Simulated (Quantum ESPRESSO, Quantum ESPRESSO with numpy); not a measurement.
# Strain and the band edges of CaC2, part 3 of 3

Aim: how do the band edges of CaC2 move and split under small strains? The cell was relaxed beforehand at this level; its volume lies 4.2 % under that of the starting entry.

Quantum ESPRESSO 7.5; DFT PBEsol, scalar-relativistic, plane waves, PseudoDojo stringent norm-conserving pseudopotentials.

So far. Step 2 (Ground state): At this level the gap is 2.14 eV on the k-mesh of the self-consistent run, which can miss the band edges. Step 3 (Effective masses): The refined gap is 2.130 eV, 12 meV under the value on the ground-state mesh, which misses an extremum.

### 17. Strained cell: along z, +1 %

Input file bands.in:

```
&CONTROL
  verbosity = 'high'
  calculation   = 'bands'
  prefix        = 'x'
  outdir        = './tmp'
  pseudo_dir    = './pseudo'
/
&SYSTEM
  nbnd = 15
  ibrav       = 0
  nat         = 3
  ntyp        = 2
  ecutwfc     = 82.0
  occupations = 'fixed'
/
&ELECTRONS
  diago_full_acc = .true.
  diago_thr_init = 1.0d-9
  conv_thr         = 1.0d-10
  mixing_beta      = 0.7
  electron_maxstep = 100
/
ATOMIC_SPECIES
 Ca     40.0780  Ca.upf
 C      12.0110  C.upf
CELL_PARAMETERS angstrom
    -1.865517651    2.422785114    2.656879605
     1.865517651   -2.422785114    2.656879605
     1.865517651    2.422785114   -2.656879605
ATOMIC_POSITIONS crystal
 Ca     0.000000000   0.000000000   0.000000000
 C      0.370145073   0.500000000   0.870145073
 C      0.629854927   0.500000000   0.129854927
K_POINTS crystal
 4
   0.000000000  0.000000000  0.000000000 1
   0.500000000  0.500000000  0.000000000 1
   0.000000000  0.000000000  0.500000000 1
  -0.265336933  0.265336933 -0.265336933 1
```

The run is started by

```console
> OMP_NUM_THREADS=1 mpirun -n 4 pw.x -nk 4 -in bands.in > bands.out
```

The program printed:

```text
[banner, memory and clock lines left out]
Program PWSCF v.7.5

     Atomic positions and unit cell read from directory:
     ./tmp/x.save/

     Message from routine setup:
     using ibrav=0 with symmetry is DISCOURAGED, use correct ibrav instead

     G-vector sticks info

     bravais-lattice index     =            0
     lattice parameter (alat)  =       7.6549  a.u.
     unit-cell volume          =     324.1475 (a.u.)^3
     number of atoms/cell      =            3
     number of atomic types    =            2
     number of electrons       =        18.00
[...]
k = 0.5429 0.4180 0.7623 (  4074 PWs)   bands (ev):

   -33.8227 -15.0223 -14.9716 -14.9339  -7.5496   1.0060   3.0181   3.3057
     3.7193   6.9459   8.2598  11.5909  11.6669  12.3605  13.6896

          k = 0.5429 0.4180 0.0000 (  4074 PWs)   bands (ev):

   -33.8227 -15.0223 -14.9716 -14.9339  -7.5496   1.0060   3.0181   3.3057
     3.7193   6.9459   8.2598  11.5909  11.6669  12.3605  13.6896

          k =-0.0000-0.4436-0.0000 (  4083 PWs)   bands (ev):

   -33.8319 -15.0118 -14.9908 -14.8338  -7.5981   0.3414   2.7796   3.5007
     4.5057   8.7705   9.6980  10.9199  11.1795  11.5514  12.3659

     XML data file, pseudopotentials, collected wavefunctions
```

It took 2 s on 4 MPI ranks of Arm Neoverse V1, shared host; peak memory 0.15 GiB.

From the highest filled level of the list; bands 1 to 9 are filled. Levels at the listed points:

| k1 | k2 | k3 | band 7 (eV) | band 8 (eV) | band 9 (eV) | band 10 (eV) | band 11 (eV) | band 12 (eV) |
| --- | --- | --- | --- | --- | --- | --- | --- | --- |
| 0 | 0 | 0 | -2.311 | -0.5703 | -0.3073 | 2.178 | 3.517 | 5.571 |
| 0.5 | 0.5 | 0 | -1.488 | -1.2 | -0.7864 | 2.44 | 3.754 | 7.085 |
| 0 | 0 | 0.5 | -1.488 | -1.2 | -0.7864 | 2.44 | 3.754 | 7.085 |
| -0.2653 | 0.2653 | -0.2653 | -1.726 | -1.005 | 0 | 4.265 | 5.192 | 6.414 |

### 18. Ground state of the strained cell: along z, -1 %

The opposite sign, so that central differences cancel the even orders.

The cell differs from the one that the last finished run ended in (a 4.051 → 4.016 Å, b 4.051 → 4.016 Å, c 4.051 → 4.016 Å, α 125.2 → 124.6°, β 106.5 → 105.8°, γ 98.0 → 99.2°).

Input file relax.in:

```
&CONTROL
  calculation   = 'relax'
  prefix        = 'x'
  outdir        = './tmp'
  pseudo_dir    = './pseudo'
  tprnfor       = .true.
  tstress       = .true.
  forc_conv_thr = 1.5d-04
  etot_conv_thr = 1.0d-06
  nstep         = 40
/
&SYSTEM
  ibrav       = 0
  nat         = 3
  ntyp        = 2
  ecutwfc     = 82.0
  occupations = 'fixed'
  nbnd        = 11
/
&ELECTRONS
  conv_thr         = 1.0d-10
  mixing_beta      = 0.7
  electron_maxstep = 100
/
&IONS
/
ATOMIC_SPECIES
 Ca     40.0780  Ca.upf
 C      12.0110  C.upf
CELL_PARAMETERS angstrom
    -1.865517651    2.422785114    2.604268127
     1.865517651   -2.422785114    2.604268127
     1.865517651    2.422785114   -2.604268127
ATOMIC_POSITIONS crystal
 Ca     0.000000000   0.000000000   0.000000000
 C      0.370160565   0.500000000   0.870160565
 C      0.629839435   0.500000000   0.129839435
K_POINTS automatic
 6 6 6 0 0 0
```

The run is started by

```console
> OMP_NUM_THREADS=1 mpirun -n 4 pw.x -nk 4 -in relax.in > relax.out
```

The program printed:

```text
[banner, memory and clock lines left out]
Program PWSCF v.7.5

     Message from routine setup:
     using ibrav=0 with symmetry is DISCOURAGED, use correct ibrav instead

     G-vector sticks info

     bravais-lattice index     =            0
     lattice parameter (alat)  =       7.5901  a.u.
     unit-cell volume          =     317.7288 (a.u.)^3
     number of atoms/cell      =            3
     number of atomic types    =            2
     number of electrons       =        18.00
[...]
bfgs converged in   3 scf cycles and   1 bfgs steps
     (criteria: energy <  1.0E-06 Ry, force <  1.5E-04 Ry/Bohr)

     End of BFGS Geometry Optimization

     Final energy             =    -101.2891684964 Ry

     File ./tmp/x.bfgs deleted, as requested
Begin final coordinates

ATOMIC_POSITIONS (crystal)
[...]
C                0.3701777883        0.5000000000        0.8701777883
C                0.6298222117        0.5000000000        0.1298222117
End final coordinates

     XML data file, charge density, pseudopotentials, collected wavefunctions
[key lines of the parts left out:]
!    total energy              =    -101.28916850 Ry
convergence has been achieved in   5 iterations
```

Run time: 30 s. Hardware: 4 MPI ranks; peak memory 0.15 GiB.

### 19. Strained cell: along z, -1 %

Edit bands.in of step 17 so:

```diff
@@ -26,9 +26,9 @@
 CELL_PARAMETERS angstrom
-    -1.865517651    2.422785114    2.656879605
-     1.865517651   -2.422785114    2.656879605
-     1.865517651    2.422785114   -2.656879605
+    -1.865517651    2.422785114    2.604268127
+     1.865517651   -2.422785114    2.604268127
+     1.865517651    2.422785114   -2.604268127
 ATOMIC_POSITIONS crystal
  Ca     0.000000000   0.000000000   0.000000000
- C      0.370145073   0.500000000   0.870145073
- C      0.629854927   0.500000000   0.129854927
+ C      0.370177788   0.500000000   0.870177788
+ C      0.629822212   0.500000000   0.129822212
 K_POINTS crystal
```

The run is started by

```console
> OMP_NUM_THREADS=1 mpirun -n 4 pw.x -nk 4 -in bands.in > bands.out
```

The program printed:

```text
[banner, memory and clock lines left out]
Program PWSCF v.7.5

     Atomic positions and unit cell read from directory:
     ./tmp/x.save/

     Message from routine setup:
     using ibrav=0 with symmetry is DISCOURAGED, use correct ibrav instead

     G-vector sticks info

     bravais-lattice index     =            0
     lattice parameter (alat)  =       7.5901  a.u.
     unit-cell volume          =     317.7288 (a.u.)^3
     number of atoms/cell      =            3
     number of atomic types    =            2
     number of electrons       =        18.00
[...]
k = 0.5383 0.4145 0.7711 (  3978 PWs)   bands (ev):

   -33.5577 -14.7728 -14.7179 -14.6730  -7.4272   1.1463   3.2044   3.4874
     3.8768   7.0835   8.4797  11.8756  11.9564  12.6085  13.9377

          k = 0.5383 0.4145 0.0000 (  3978 PWs)   bands (ev):

   -33.5577 -14.7728 -14.7179 -14.6730  -7.4272   1.1463   3.2044   3.4874
     3.8768   7.0835   8.4797  11.8756  11.9564  12.6085  13.9377

          k =-0.0000-0.4399-0.0000 (  3997 PWs)   bands (ev):

   -33.5669 -14.7592 -14.7378 -14.5764  -7.4739   0.5049   2.9654   3.6447
     4.6909   8.8840   9.8977  11.0968  11.3910  11.9460  12.6018

     XML data file, pseudopotentials, collected wavefunctions
```

Run time: 2 s. Hardware: 4 MPI ranks; peak memory 0.15 GiB.

From the highest filled level of the list; bands 1 to 9 are filled. Levels at the listed points:

| k1 | k2 | k3 | band 7 (eV) | band 8 (eV) | band 9 (eV) | band 10 (eV) | band 11 (eV) | band 12 (eV) |
| --- | --- | --- | --- | --- | --- | --- | --- | --- |
| 0 | 0 | 0 | -2.295 | -0.5613 | -0.3268 | 2.082 | 3.463 | 5.705 |
| 0.5 | 0.5 | 0 | -1.486 | -1.204 | -0.8141 | 2.393 | 3.789 | 7.185 |
| 0 | 0 | 0.5 | -1.486 | -1.204 | -0.8141 | 2.393 | 3.789 | 7.185 |
| -0.2653 | 0.2653 | -0.2653 | -1.726 | -1.046 | 0 | 4.193 | 5.207 | 6.406 |

### 20. Deformation potentials

Levels of different cells share no zero. Differences between bands need none; single edges are taken against the potential at the nuclei and a deep semicore band.

This step: DFT PBEsol, scalar-relativistic, plane waves, PseudoDojo stringent norm-conserving pseudopotentials (Quantum ESPRESSO with numpy post-processing).

Numbers from this step:

```
modulus for uniform scaling (Voigt)     : 64.2 GPa
conduction volume potential             : 6.937 eV, from the deepest semicore band
valence volume potential                : 3.894 eV, from the deepest semicore band
longitudinal constants                  : 111, 149.3, 128.3 GPa, along x, y and z of the run's Cartesian frame, ions relaxed
effective acoustic potentials           : 7.26, 4.14 eV, electrons and holes, as the scattering model takes them: the volume part, with a shear part where a uniaxial potential or b and d were obtained; below cubic symmetry the r.m.s. over the strain directions that were run, each counted once
bulk modulus                            : 61.9 GPa
volume deformation potential of the gap : 3.043 eV, dE_gap/dlnV
pressure coefficient of the gap         : -52.9 meV/GPa
```

Central differences at +-0.01; hydro per unit volume strain; mean over a degenerate set; potential at the nuclei: smooth potential under a Gaussian of 0.2 Å, mean over atoms; neither reference gives absolute potentials. Deformation, by row:

| strain | band | point | kx (Å⁻¹) | ky (Å⁻¹) | kz (Å⁻¹) | dE/d(strain), from the electrostatic potential at the nuclei (eV) | the same from the deepest semicore band (eV) | lowest branch less the mean (eV) | highest branch less the mean (eV) |
| --- | --- | --- | --- | --- | --- | --- | --- | --- | --- |
| hydro | conduction | Γ | 0 | 0 | 0 | 4.434 | 6.937 | - | - |
| hydro | conduction | T | -0.842 | 0.648 | 0 | 4.164 | 6.667 | - | - |
| hydro | valence | Γ-Y_0 0.57 | 0 | -0.688 | 0 | 1.391 | 3.894 | - | - |
| xx | conduction | Γ | 0 | 0 | 0 | 5.935 | 8.114 | - | - |
| xx | conduction | T | -0.842 | 0.648 | 0 | 3.292 | 5.471 | - | - |
| xx | valence | Γ-Y_0 0.57 | 0 | -0.688 | 0 | 3.388 | 5.566 | - | - |
| yy | conduction | Γ | 0 | 0 | 0 | 1.409 | 3.947 | - | - |
| yy | conduction | T | -0.842 | 0.648 | 0 | 5.624 | 8.162 | - | - |
| yy | valence | Γ-Y_0 0.57 | 0 | -0.688 | 0 | -0.409 | 2.128 | - | - |
| zz | conduction | Γ | 0 | 0 | 0 | 5.961 | 8.748 | - | - |
| zz | conduction | T | -0.842 | 0.648 | 0 | 3.58 | 6.367 | - | - |
| zz | valence | Γ-Y_0 0.57 | 0 | -0.688 | 0 | 1.201 | 3.989 | - | - |

One per cent more volume, by uniform scaling, moves the gap of 2.13 eV by +30 meV.

### 21. Results

* modulus for uniform scaling (Voigt): 64.2 GPa
* conduction volume potential: 6.937 eV, from the deepest semicore band
* valence volume potential: 3.894 eV, from the deepest semicore band
* longitudinal constants: 111, 149.3, 128.3 GPa, along x, y and z of the run's Cartesian frame, ions relaxed
* effective acoustic potentials: 7.26, 4.14 eV, electrons and holes, as the scattering model takes them: the volume part, with a shear part where a uniaxial potential or b and d were obtained; below cubic symmetry the r.m.s. over the strain directions that were run, each counted once
* bulk modulus: 61.9 GPa
* volume deformation potential of the gap: 3.043 eV, dE_gap/dlnV
* pressure coefficient of the gap: -52.9 meV/GPa

In words: The gap changes by 3.04 eV per unit of uniform volume strain, and by -53 meV per GPa of hydrostatic pressure. Uniform shrinking of the cell narrows the gap. Differences between bands need no reference. Shifts of a single edge depend on the reference, and neither one used here is absolute. Principal masses come from a fit over all directions and scatter against single directions by up to about 15 % where the bands are not parabolic. Below cubic symmetry pressure strains the axes unequally, so the pressure coefficient is built from the potentials along the axes and differs from −a/B.

[Launcher and loader lines and one remark on files are left out of these logs.]

[Logs are printed without paths, hosts, clocks, repeated set-up lines and the standing remarks that a program may print on its own settings, such as how far it seeks lower states.]

[Hosts, paths, dates, database ids (printed as entryN), source tags and the programs' standing remarks are cut or masked in the printed files.]
